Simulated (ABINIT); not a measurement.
# BeSe (F-43m): G0W0 with and without spin-orbit coupling, part 2 of 2

Wanted: the effect of spin-orbit coupling on the quasiparticle gap of BeSe (F-43m).

ABINIT 10.8.3; PBE and many-body steps on it, plane waves. Known limits of the many-body steps: not at the basis limit; screening head approximate; no spin-orbit coupling in some runs; coarse k mesh.

So far. Step 4 (Scalar-relativistic): The gap on the mesh goes from 2.54 eV to 3.27 eV, a correction of +0.74 eV. Step 5 (Empty states on the mesh, 4×4×4 mesh, 78 bands): On this mesh the gap is 2.388 eV.

The database entry behind the starting cell differs from later determinations by our own check (about 1.3 % short), so it need not match the best structure at ambient conditions.

**7. With spin-orbit coupling**

This step: G0W0 on PBE with spin-orbit coupling, plane waves, norm-conserving pseudopotentials.

Contents of run.abi:

```
acell 3*1.0 Angstrom
rprim 
  -0.000000000000 2.535000000000 2.535000000000
  2.535000000000 0.000000000000 2.535000000000
  2.535000000000 2.535000000000 -0.000000000000
ntypat 2
znucl 4 34
natom 2
typat 1 2
xred 
  0.000000000000 0.000000000000 0.000000000000
  0.250000000000 0.250000000000 0.250000000000
pp_dirpath "pseudos"
pseudos "Be.upf, Se.upf"
ecut 49
nspinor 2
ngkpt 4 4 4
nshiftk 1
shiftk 0 0 0
kptopt 1
chksymbreak 0
istwfk *1
occopt 1
irdwfk 1
optdriver 4
nband 72
gwcalctyp 0
ecutsigx 49
symsigma 0
nkptgw 2
kptgw 
  0.0000000000 0.0000000000 0.0000000000
  0.5000000000 0.5000000000 0.0000000000
bdgw 
  25 32
  25 32
ecuteps 3.6
irdscr 1
ppmodel 1
indata_prefix "in"
outdata_prefix "out"
tmpdata_prefix "tmp"
```

Command:

```console
$ OMP_NUM_THREADS=1 mpirun -n 4 abinit run.abi > log
```

Numbers of over 12 decimals in the logs are rounded to 6 here.

The log of the run:

```text
.Version 10.8.3 of ABINIT. v10.8.2 released Aug 2026.

 Symmetries : space group F-4 3 m (#216); Bravais cF (face-center cubic)
[... echo of the input left out ...]
== DATASET  1 ==================================================================
-   mpi_nproc: 4, omp_nthreads: 1 (-1 if OMP is not activated)

--- !DatasetInfo
iteration_state: {dtset: 1, }
dimensions: {natom: 2, nkpt: 8, mband: 72, nsppol: 1, nspinor: 2, nspden: 1, mpw: 3647, }
cutoff_energies: {ecut:  49.0, pawecutdg:  -1.0, }
electrons: {nelect:   2.80000000E+01, charge:   0.00000000E+00, occopt:   1.00000000E+00, tsmear:   1.00000000E-02, }

 SIGMA: Calculation of the GW corrections

 Based on a program developped by R.W. Godby, V. Olevano, G. Onida, and L. Reining.
 Incorporated in ABINIT by V. Olevano, G.-M. Rignanese, and M. Torrent.
.Using double precision arithmetic ; gwpc =  8

[... cell and pseudopotentials left out ...]
--------------------------------------------------------------------------------

 ==== K-mesh for the wavefunctions ====
 Number of points in the irreducible wedge :     8
[... list of points left out ...]
 Together with 24 symmetry operations and time-reversal symmetry
 yields    64 points in the full Brillouin Zone.

 ==== Q-mesh for screening function ====
 Number of points in the irreducible wedge :     8
[... list of points left out ...]
 Together with 24 symmetry operations and time-reversal symmetry
 yields    64 points in the full Brillouin Zone.

 vcoul_init : cutoff-mode = AUXILIARY_FUNCTION
 q-points for optical limit:   1
     1)      0.000010    0.000020    0.000030
 setmesh: FFT mesh size selected  =    45x   45x   45
          total number of points  =        91125

 Number of electrons calculated from density =   28.0000; Expected =   28.0000
[...]
number of omega for Sigma on real axis              0
 max omega for Sigma on real axis  [eV]           0.00
 zcut for avoiding poles [eV]                     0.10

 EPSILON^-1 parameters (SCR file):
 dimension of the eps^-1 matrix on file             65
 dimension of the eps^-1 matrix used                65
 number of plane-waves for wavefunctions          3647
 number of bands                                    72
 number of q-points in IBZ                           8
 number of frequencies                               2
 number of real frequencies                          1
 number of imag frequencies                          1

 matrix elements of self-energy operator (all in [eV])

 Perturbative Calculation

--- !SelfEnergy_ee
iteration_state: {dtset: 1, }
kpoint     : [   0.000,    0.000,    0.000, ]
spin       : 1
KS_gap     :    4.555
QP_gap     :    5.616
Delta_QP_KS:    1.061
data: !SigmaeeData |
     Band     E0 <VxcDFT>   SigX SigC(E0)      Z dSigC/dE  Sig(E)    E-E0       E
       25   5.315 -14.857 -17.251   2.138   0.819  -0.221 -15.067  -0.210   5.104
       26   5.315 -14.857 -17.251   2.137   0.819  -0.221 -15.067  -0.210   5.105
       27   5.315 -14.857 -17.253   2.138   0.819  -0.221 -15.068  -0.211   5.103
[...]
--- !SelfEnergy_ee
iteration_state: {dtset: 1, }
kpoint     : [   0.500,    0.500,    0.000, ]
spin       : 1
KS_gap     :    5.249
QP_gap     :    6.338
Delta_QP_KS:    1.089
data: !SigmaeeData |
     Band     E0 <VxcDFT>   SigX SigC(E0)      Z dSigC/dE  Sig(E)    E-E0       E
[...]
31   9.361 -10.470  -5.938  -3.600   0.828  -0.207  -9.698   0.772  10.133
       32   9.361 -10.470  -5.937  -3.601   0.828  -0.207  -9.698   0.772  10.133

== END DATASET(S) ==============================================================
================================================================================

 -outvars: echo values of variables after computation  --------
           etotal      0.0000000000E+00
            nband          72
             nkpt           8
          spgroup         216
 [... the other variables as echoed above ...]

 Calculation completed.
```

Elapsed: 51 s, on 4 MPI ranks of Arm Neoverse V1, shared host; peak memory 1.4 GiB; 3.4 min of CPU time.

This step gave:

| Quantity | Value |
| --- | --- |
| G0W0 gap on the points computed | 3.131 eV |
| starting gap on the mesh | 2.388 eV |
| k of the valence top | 0, 0, 0 |
| k of the conduction bottom | 0.5, 0.5, 0 |
| Z at the valence top | 0.819 |
| Z at the conduction bottom | 0.834 |
| least direct G0W0 gap on the computed points | 5.614 eV |

Against G0W0 in ABINIT (4×4×4 mesh, 36 bands, screening to 98 eV, Godby-Needs plasmon pole), the gap moves by −0.140 eV.

**8. The runs together**

Times are wall times on 4 MPI ranks of Arm Neoverse V1, shared host, good to a factor of about two. A run's time includes the screening step that it read.

```tsv
run	mesh	bands	screening cutoff (eV)	DFT gap (eV)	gap on the mesh (eV)	direct (eV)	ε∞ used	time
scalar-relativistic	4×4×4	36	98	2.536	3.271	5.749	7.87	9.6 s
with spin-orbit coupling	4×4×4	72	98	2.388	3.131	5.614	7.88	96 s
```

**9. What came out**

```
scalar-relativistic      : 3.271 eV
with spin-orbit coupling : 3.131 eV
known limits             : not at the basis limit; screening head approximate; no spin-orbit coupling in some runs; coarse k mesh
```

**Reading.** With spin-orbit coupling: −0.140 eV against scalar-relativistic, −0.148 eV of it in the start. Bands and cutoff are finite, so the gap is not at the basis limit. The miss can reach some tenths of an eV and take either sign; the mesh is an error of its own. In the G0W0 runs levels were corrected at 2 k points alone, so a gap called «on the mesh» is the least over those, and an edge elsewhere would be missed. The 4×4×4 mesh is coarse for this cell, which bears on the long-range parts of exchange and screening. The long-wavelength limit of the screening leaves out the non-local commutator, which shifts ε∞.

[Paths, hosts, dates, memory and timing lines, banners, echoed tables and standing remarks are left out of the program output.]

[Logs are printed without paths, hosts, clocks, repeated set-up lines and the standing remarks that a program may print on its own settings, such as how far it seeks lower states.]

[Runs of the session that timed out or met a known fault of the program may be left out.]

[Hosts, paths, dates, database ids (printed as entryN), source tags and the programs' standing remarks are cut or masked in the printed files.]

[G0W0 gaps are taken among the corrected bands and points alone; a level outside them can change the order at an edge.]

[Where the unnamed code stands beside ABINIT at settings called matched, ABINIT's density can come from a denser mesh and the files from another edition; pairs whose starting gaps differed by over 0.03 eV were left out, so agreement reads better than it is.]
